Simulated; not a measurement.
# ScTaPb2O6: unfolded bands, part 2 of 2

How much of the parent's band structure survives the superstructure in ScTaPb2O6? Spin–orbit coupling is left out of the bands unless a step names it.

DFT, r2SCAN, plane-wave PAW, default files, scalar-relativistic.

So far: The starting structure; Unfolding onto the small cell.

## Step 2: Unfolding onto the small cell (continued)

ELF in the ac plane of the conventional cell at fractional y = 0.000, with atoms of Ta and Sc and O within 0.2 Å of it. It is the smooth field of the valence electrons, not physical close to the nuclei.

Values, 12 rows by 16 columns, each cell a mean:
```
0.58 0.42 0.39 0.76 0.71 0.64 0.32 0.59 0.56 0.44 0.47 0.73 0.74 0.59 0.27 0.60
0.41 0.24 0.13 0.34 0.40 0.21 0.22 0.45 0.48 0.31 0.17 0.36 0.39 0.17 0.16 0.37
0.69 0.73 0.26 0.04 0.03 0.13 0.63 0.71 0.63 0.73 0.27 0.04 0.03 0.13 0.62 0.75
0.69 0.69 0.22 0.05 0.05 0.11 0.54 0.75 0.74 0.67 0.20 0.05 0.05 0.12 0.57 0.72
0.45 0.23 0.22 0.52 0.55 0.29 0.11 0.33 0.38 0.17 0.16 0.50 0.56 0.33 0.17 0.40
0.46 0.52 0.51 0.70 0.68 0.63 0.34 0.60 0.48 0.50 0.43 0.76 0.63 0.67 0.39 0.58
0.56 0.44 0.47 0.73 0.74 0.59 0.27 0.60 0.58 0.42 0.39 0.76 0.71 0.64 0.32 0.59
0.48 0.31 0.17 0.36 0.39 0.17 0.16 0.37 0.41 0.24 0.13 0.34 0.40 0.21 0.22 0.45
0.63 0.73 0.27 0.04 0.03 0.13 0.62 0.75 0.69 0.73 0.26 0.04 0.03 0.13 0.63 0.71
0.74 0.67 0.20 0.05 0.05 0.12 0.57 0.72 0.69 0.69 0.22 0.05 0.05 0.11 0.54 0.75
0.38 0.17 0.16 0.50 0.56 0.33 0.17 0.40 0.45 0.23 0.22 0.52 0.55 0.29 0.11 0.33
0.48 0.50 0.43 0.76 0.63 0.67 0.39 0.58 0.46 0.52 0.51 0.70 0.68 0.63 0.34 0.60
```
Columns run along a (8.2 Å), rows up along c (8.2 Å), edges of the conventional cell, whose origin can differ from the input's. Atoms in or near the plane, at fractional coordinates: Ta at (0.50, 0.00), Ta at (0.00, 0.50), Sc at (0.00, 0.00), Sc at (0.50, 0.50), O at (0.26, 0.00), O at (0.76, 0.50), O at (0.74, 0.00), O at (0.24, 0.50), O at (0.50, 0.24), O at (0.00, 0.74), O at (0.00, 0.26), O at (0.50, 0.76).

Valence density in the ac plane of the conventional cell at fractional y = 0.000, with atoms of Ta and Sc and O within 0.2 Å of it. It is the smooth field of the valence electrons, not physical close to the nuclei.

Ten even steps from '_' (0.0 e/Å³) to '@' (7.1 e/Å³), each cell a mean:
```
@@++..__::**##--..::++++++--..::++%%==..__--%%
==::______::::..____::==--..____..::..____..--
______________________....____________________
..__________________..::..__________________..
++::________________--##++..______________..==
@@==..____________..++@@##::______________::%%
##--________________::++==..______________..++
::..__________________....__________________::
..__________________________________________..
==::____..::::______..----______..::..____..--
++++....--##**::__..++@@##--__..==##++....--++
++++::..==@@%%--__..**@@@@--__..++@@##::..==++
++==..__::====..____--**++..____::++--..__::++
::..______..__________....________..________::
..__________________________________________..
==::________________..--::________________..--
@@==..______________==%%**::______________::##
%%==______________..==@@##::______________::**
--..________________::==--..________________::
______________________....____________________
..__________..______..::..________..________..
**--____..====::__..==++++::__..--==::____::++
@@**..__--%%@@==..::++++++==..::##@@++..__==@@
```
Columns run along a (8.2 Å), rows up along c (8.2 Å), edges of the conventional cell, whose origin can differ from the input's. Atoms in or near the plane, at fractional coordinates: Ta at (0.50, 0.00), Ta at (0.00, 0.50), Sc at (0.00, 0.00), Sc at (0.50, 0.50), O at (0.26, 0.00), O at (0.76, 0.50), O at (0.74, 0.00), O at (0.24, 0.50), O at (0.50, 0.24), O at (0.00, 0.74), O at (0.00, 0.26), O at (0.50, 0.76).

Recipe: projected DOS times atomic cross section and asymmetry factor (unpolarised light, 45° from the beam), occupied states only, Fermi edge at 77 K, a Lorentzian width of 0.05 eV growing by 0.08 eV per eV of binding energy, and a resolution of 0.6 eV. The files freeze Ta 4f, so the spectra stop above those lines. Curves are cut 10 eV under the photon energy, above any shell that the free atom's threshold puts out of reach, or at the lower edge of the window: 11.2 eV at 21.2 eV, 24.1 eV at 150 eV, 24.1 eV at 1486.7 eV, 24.1 eV at 8047.8 eV and 24.1 eV at 9251.7 eV. A star in tables and legends marks shells that hold the states left over by the projection (0.4 % of the filled ones), a stand-in for orbitals that the files don't project on. Matrix elements of the solid and inelastic losses aren't modelled, nor non-dipole terms, which matter above 3 keV.

How the area divides among the shells (%):

```tsv
shell	21.2 eV	150 eV	1486.7 eV	8047.8 eV	9251.7 eV
Pb 6s	1.2	0.7	1.9	6.0	6.9
Pb 6p	1.3	0.3	0.6	1.5	1.7
Pb 5d	0.0	16.8	81.1	84.3	83.4
Ta 5d	12.6	0.5	3.9	3.0	2.9
Sc 3d	4.0	3.2	0.1	0.0	0.0
O 2s	0.0	25.2	9.7	4.4	4.3
O 2p	80.9	53.1	2.4	0.2	0.2
```

Cross sections used, in Mb an electron:

```tsv
shell	21.2 eV	150 eV	1486.7 eV	8047.8 eV	9251.7 eV
Pb 6s	0.31	0.010	4.9e-4	2.6e-5	2.0e-5
Pb 6p	0.99	0.0060	2.8e-4	1.3e-5	9.6e-6
Pb 5d	-	0.051	0.0037	6.5e-5	4.3e-5
Ta 5d	5.2	0.0093	0.0012	1.6e-5	1.0e-5
Sc 3d	3.1	0.12	5.7e-5	4.6e-8	2.4e-8
O 2s	-	0.15	9.4e-4	7.3e-6	4.8e-6
O 2p	2.7	0.098	6.3e-5	9.4e-8	5.3e-8
```

States with weight above 0.08 nearest the zero at Γ of the zone, within the window kept, -7.3 to 6.5 eV (levels that the program groups as degenerate share a row):

```tsv
E (eV)	weight, total
-6.07	0.97
-4.06	0.11
-2.99	2.96
-1.07	2.97
-0.63	2.92
3.71	2.59
6.29	0.30
```

States with weight above 0.08 nearest the zero at X of the zone, within the window kept, -7.3 to 6.5 eV (levels that the program groups as degenerate share a row):

```tsv
E (eV)	weight, total
-4.51	0.43
-4.04	0.56
-3.02	1.33
-2.04	1.95
-1.75	0.67
-1.30	0.99
-0.63	1.95
0.00	0.98
3.05	1.00
3.93	0.88
```

States with weight above 0.08 nearest the zero at M of the zone, within the window kept, -7.3 to 6.5 eV (levels that the program groups as degenerate share a row):

```tsv
E (eV)	weight, total
-4.51	0.57
-4.08	0.94
-4.04	0.44
-3.02	0.67
-2.45	1.97
-1.75	1.33
-1.65	0.96
-1.40	0.96
-0.02	0.99
3.93	0.12
```

States with weight above 0.08 nearest the zero at R of the zone, within the window kept, -7.3 to 6.5 eV (levels that the program groups as degenerate share a row):

```tsv
E (eV)	weight, total
-5.74	1.00
-4.73	2.93
-4.41	0.94
-4.06	1.89
-0.63	0.08
-0.05	2.97
3.71	0.41
6.29	2.70
```

At this lattice the functional leaves a pressure of -5.0 GPa, which narrows the bands against the functional's own equilibrium.

## Step 3: Other settings: basis.ecutwfc = "600 eV"

This step: DFT, r2SCAN, plane-wave PAW, default files, scalar-relativistic; changed: basis.ecutwfc = "600 eV".

Some settings are changed to see whether the read-outs move.

The input, input.yaml:

```yaml
crystal:
  lattice:
    - [0.0, 4.105256, 4.105256]
    - [4.105256, 0.0, 4.105256]
    - [4.105256, 4.105256, 0.0]
  atoms:
    - { symbol: Pb, position: [0.75, 0.75, 0.75] }
    - { symbol: Pb, position: [0.25, 0.25, 0.25] }
    - { symbol: Ta, position: [0.5, 0.5, 0.5] }
    - { symbol: Sc, position: [0.0, 0.0, 0.0] }
    - { symbol: O, position: [0.74382, 0.25618, 0.25618] }
    - { symbol: O, position: [0.25618, 0.74382, 0.74382] }
    - { symbol: O, position: [0.25618, 0.74382, 0.25618] }
    - { symbol: O, position: [0.74382, 0.25618, 0.74382] }
    - { symbol: O, position: [0.74382, 0.74382, 0.25618] }
    - { symbol: O, position: [0.25618, 0.25618, 0.74382] }
kpoints:
  mp_grid: { grid: [6, 6, 6] }
scf:
  occupations: { method: fermi_dirac, width: 0.02 }
  n_extra_bands: 10
hamiltonian:
  xc: r2scan
  pseudopotentials: { kind: paw }
output:
  forces: true
  stress: true
  eigenstates:
    kpoints:
      - [0.0, 0.0, 0.0]
      - [0.25, 0.0, 0.25]
      - [0.5, 0.0, 0.5]
      - [0.5, 0.25, -0.25]
      - [0.5, 0.5, 0.0]
      - [0.375, 0.375, -0.25]
      # [... 7 more points ...]
      - [-0.375, 0.25, -0.375]
      - [-0.25, -0.25, 0.0]
    e_range: [-12.0, 8.0]
    unfold: { supercell_matrix: [[0, 1, 1], [1, 0, 1], [1, 1, 0]] }
basis:
  ecutwfc: "600 eV"
```

On the command line:

```console
$ dft run input.yaml --threads 2 --pin off --max-ram 6144MiB --backend cpu --events-out ev --progress --plain --runs-dir out
```

Numbers of over 12 decimals in the logs are rounded to 6 here.

The program printed:

```text
[...]
Crystal: 10 atoms, lattice volume = 138.373 Å³
Basis set: ecut = 600 eV, 4645 PW (Γ), exchange–correlation on 192×192×192 points (64 copies of the dense FFT grid, shifted against one another)
Bands: 54, of which v1, the nominal top of the filled ones, is band 44 counted from 1 (43 counted from 0)
Symmetry: 48 space group operations
[...]
k-points: 16 of 216
[...]
SCF iter   1: F=—  HF=-39348.120151 eV  |F-HF|=—  |Δ(HF+E_count)|=         —  Δρ=1.22e-2  dr2=2.27e-1  dr2_τ=4.10e-1  ethr=1.77e-3  ⟨swp⟩=6.1  Hψ=3398  notcnv=0
[...]
SCF iter   7: F=-39348.221282 eV  HF=-39348.221282 eV  |F-HF|=8.11e-9  |Δ(HF+E_count)|=   1.60e-7  Δρ=3.98e-6  dr2=1.66e-8  dr2_τ=1.14e-9  ethr=1.14e-10  ⟨swp⟩=11.1  Hψ=4153  notcnv=0
SCF 1 converged in 7 iterations: F = -39348.221282 eV  dr2 = 1.66e-8
[...]
NSCF: frozen V_eff on 15 k-points
SCF converged after 7 iterations
Free energy (F): -39348.221282 eV
[...]
Internal energy: -39348.221282 eV  (E = F + TS)
E sigma→0 (E₀):  -39348.221282 eV
Fermi energy:    10.814924 eV
[...]
--- Forces (eV/Å), atoms counted from 1 ---
  atom   1  Pb     0.00000000    -0.00000000     0.00000000
  atom   2  Pb     0.00000000     0.00000000     0.00000000
  atom   3  Ta     0.00000000    -0.00000000     0.00000000
  atom   4  Sc     0.00000000    -0.00000000     0.00000000
  atom   5  O      0.25278331     0.00000000    -0.00000000
  atom   6  O     -0.25278331    -0.00000000    -0.00000000
  atom   7  O     -0.00000000     0.25278331     0.00000000
  atom   8  O     -0.00000000    -0.25278331     0.00000000
  atom   9  O      0.00000000     0.00000000    -0.25278331
  atom  10  O      0.00000000     0.00000000     0.25278331
  max |Σ_I F_I| component: 1.11e-16 eV/Å
--- Stress (GPa, compression-positive) ---
       -5.038290       0.000000      -0.000000
       -0.000000      -5.038290      -0.000000
       -0.000000      -0.000000      -5.038290
  P = ⅓ Tr σ = -5.0383 GPa (-50.383 kbar)
--- Band table (eV; the first three rows and the last of 16) ---
  k-point 0: bands = [... 40 lower, 8.6548, 9.2305, 9.2305, 9.2305, 12.9907, 12.9907, 12.9907, 15.5670, ... 6 higher]
  k-point 1: bands = [... 40 lower, 8.5044, 9.1223, 9.1223, 9.1576, 13.1783, 13.2545, 13.2545, 14.9211, ... 6 higher]
  k-point 2: bands = [... 40 lower, 8.4313, 8.8329, 8.8329, 8.9675, 13.2547, 13.8371, 13.8371, 13.8652, ... 6 higher]
  k-point 15: bands = [... 40 lower, 8.4190, 8.5137, 9.0079, 9.0467, 12.8951, 13.6624, 13.9186, 14.5011, ... 6 higher]
```

It took 19 s on 2 threads of Arm Neoverse V1, shared host; peak memory 1 GiB; 36 s of CPU time.

Numbers from this step:

```yaml
free_energy: -39348.2213 eV
fermi_energy: 10.81 eV
pressure: -5.038 GPa
gap_on_the_k_mesh: 3.054 eV
```

A(k,E), total over k along the path and E. Zero: valence-band maximum.

Ten even steps from '_' (0.0 eV⁻¹) to '@' (5.4 eV⁻¹), each cell a mean:
```
____..::::..==::__--++--==----::..==--::
__::--==##**::____..::..__::..----__--##
__--__::..::++..__--....____--::____....
++..::..______==++::..________::::______
____::__________________________::______
________________________________________
________________________________________
________________________________________
____::..::..__________==**++....::**::::
@@**====__::++##@@%%##::__..++++==__==__
::++====**====++::==..______..====____**
__..==--======..__::::______::====__..==
++------::::--++++====::__..::::--__::::
__....::::--::______--++--**==....--++::
____....::____________==%%++......%%--::
________________________..________..____
::____________..::..____....______..____
__..::..__....____..::..__..::..::__::__
________....__________________________..
________________________________________
________________________________________
________________________________________
```
Columns: k along the path (Å⁻¹) from 0 to 5.79 (not evenly spaced); rows upwards: E (eV) from -10.2 to 6.39.

Peaks of A(k,E) at the labelled points: for each region the eleven nearest the zero at most, each over 6 % of that point's highest, and the highest may be left out; weight and spread sum the levels within three half widths or 0.3 eV, so near peaks share levels. Peaks of the spectral function:

```tsv
point	weight on	E (eV)	A (1/eV)	weight near the peak	rms spread of levels (eV)
Γ	total	-6.07	3.099	0.974	0
Γ	total	-2.99	9.458	2.955	0
Γ	total	-1.07	9.892	2.97	0
Γ	total	-0.63	9.768	2.919	0
Γ	total	3.71	8.235	2.586	0
Γ	total	6.29	1.068	0.299	0
X	total	-4.51	1.509	0.431	0
X	total	-4.05	2.093	0.619	0.009
X	total	-3.01	4.345	1.334	0
X	total	-2.05	6.575	2.617	0.126
X	total	-1.77	3.115	2.656	0.131
X	total	-1.31	3.599	1.029	0.019
X	total	-0.63	6.428	1.952	0
X	total	-0.01	3.367	0.994	0.002
X	total	3.05	3.234	0.996	0
X	total	3.93	2.875	0.884	0
X	total	5.43	4.963	1.537	0.026
M	total	-7.35	3.173	0.995	0
M	total	-4.51	2.071	0.569	0
M	total	-4.07	4.46	1.381	0.015
M	total	-3.01	2.404	0.666	0
M	total	-2.45	6.536	1.97	0
M	total	-1.73	6.248	2.29	0.053
M	total	-1.41	3.935	1.932	0.125
M	total	-0.03	3.264	1.006	0.003
M	total	5.13	9.612	3.463	0.102
M	total	5.85	4.641	1.376	0
R	total	-5.75	3.314	1	0
R	total	-4.73	9.765	2.932	0
R	total	-4.41	4.29	0.938	0
R	total	-4.07	6.458	1.889	0
R	total	-0.05	9.462	2.971	0
R	total	3.71	1.339	0.414	0
R	total	6.29	8.565	2.701	0
```

Edge weights, by row:

```tsv
state (among the solved points)	E (eV)	k1	k2	k3	weight
valence top	0	0	0	0.5	0.984
valence top	0	0.5	0.5	0	0.016
conduction bottom	3.054	0	0	0.5	0.996
```

Levels are drawn here with a half width of 0.1 eV, so heights of A(k,E) don't compare between steps with other widths.

The two runs compared:

```tsv
quantity	this run	base run	difference
gap on the k-mesh (eV)	3.0537	3.0534	2.8e-4
```

The gap on the k-mesh moves by 0.00 eV at most against the base run, so this change doesn't matter for them.

## Step 4: Outcome

- least gap of the main run, on its meshes and path: 3.05 eV
- valence top among the solved points: 0.00 eV, weight 0.98 at (0.00, 0.50, 0.00) of the small cell's zone
- conduction bottom among the solved points: 3.05 eV, weight 1.00 at (0.00, 0.50, 0.00) of the small cell's zone
- weight of the stored levels near the edges (6 eV each way at most) held by levels of under half a state: 11 %, in 8.6 levels a point
- strongest listed peak within 13 eV of the zero, at 1486.7 eV: 3.8 eV binding, mostly Ta 5d
- strongest listed peak within 13 eV of the zero, at 21.2 eV: 0.8 eV binding, mostly O 2p
- Ta 5d centre of the filled part: -6.19 eV (2.8 states an atom)

In words: In ScTaPb2O6, 76 % of the unfolded weight of the stored levels near the edges (6 eV each way at most) lies in levels of weight 0.8 or more, which follow one band of the small cell, and 11 % in levels under 0.5; close or degenerate levels can share a band's weight without a visible splitting, and the cell has a gap of 3.05 eV. At 21.2 eV the valence spectrum has its highest listed peaks within 10.8 eV at 0.8 eV (O 2p), 1.8 eV (O 2p), 2.7 eV (O 2p) and 3.8 eV (O 2p). At 1486.7 eV the valence spectrum has its highest listed peaks within 13 eV at 0.9 eV (O 2p), 1.9 eV (mixed, O 2p leading), 3.8 eV (Ta 5d) and 7.0 eV (Pb 6s), and the deeper Pb 5d line at 16.2 eV is higher still (without the spin–orbit splitting that a measurement shows). The shell named is the one with most of the intensity, cross sections included, not always the one with most states there. The structure comes from a computed Materials Project entry, not from a measurement. Semilocal functionals put filled localised shells such as Pb 5d too near the top of the filled states. Spin–orbit coupling is left out, which matters for the heavy atoms here. Semilocal Kohn–Sham gaps are too small. The small cell is a construct: the lattice that results if the sites told apart by the superstructure are taken as alike. No such crystal need exist. Point labels of the unfolded spectra are those of the small cell's ideal zone; band tables of other cells use their own zones, and a strained cell shifts the points a little. In an ordered cell, fractional weights come from the new period, which folds the small cell's bands onto each other and mixes them.

[Logs are printed without paths, hosts, clocks, repeated set-up lines and the standing remarks that a program may print on its own settings, such as how far it seeks lower states.]

[Hosts, paths, dates, database ids (printed as entryN), source tags and the programs' standing remarks are cut or masked in the printed files.]

[Maps of the electrostatic potential energy from the program leave out the sawtooth potential of an applied field or a dipole correction, so their vacuum need not be flat; work functions include it.]
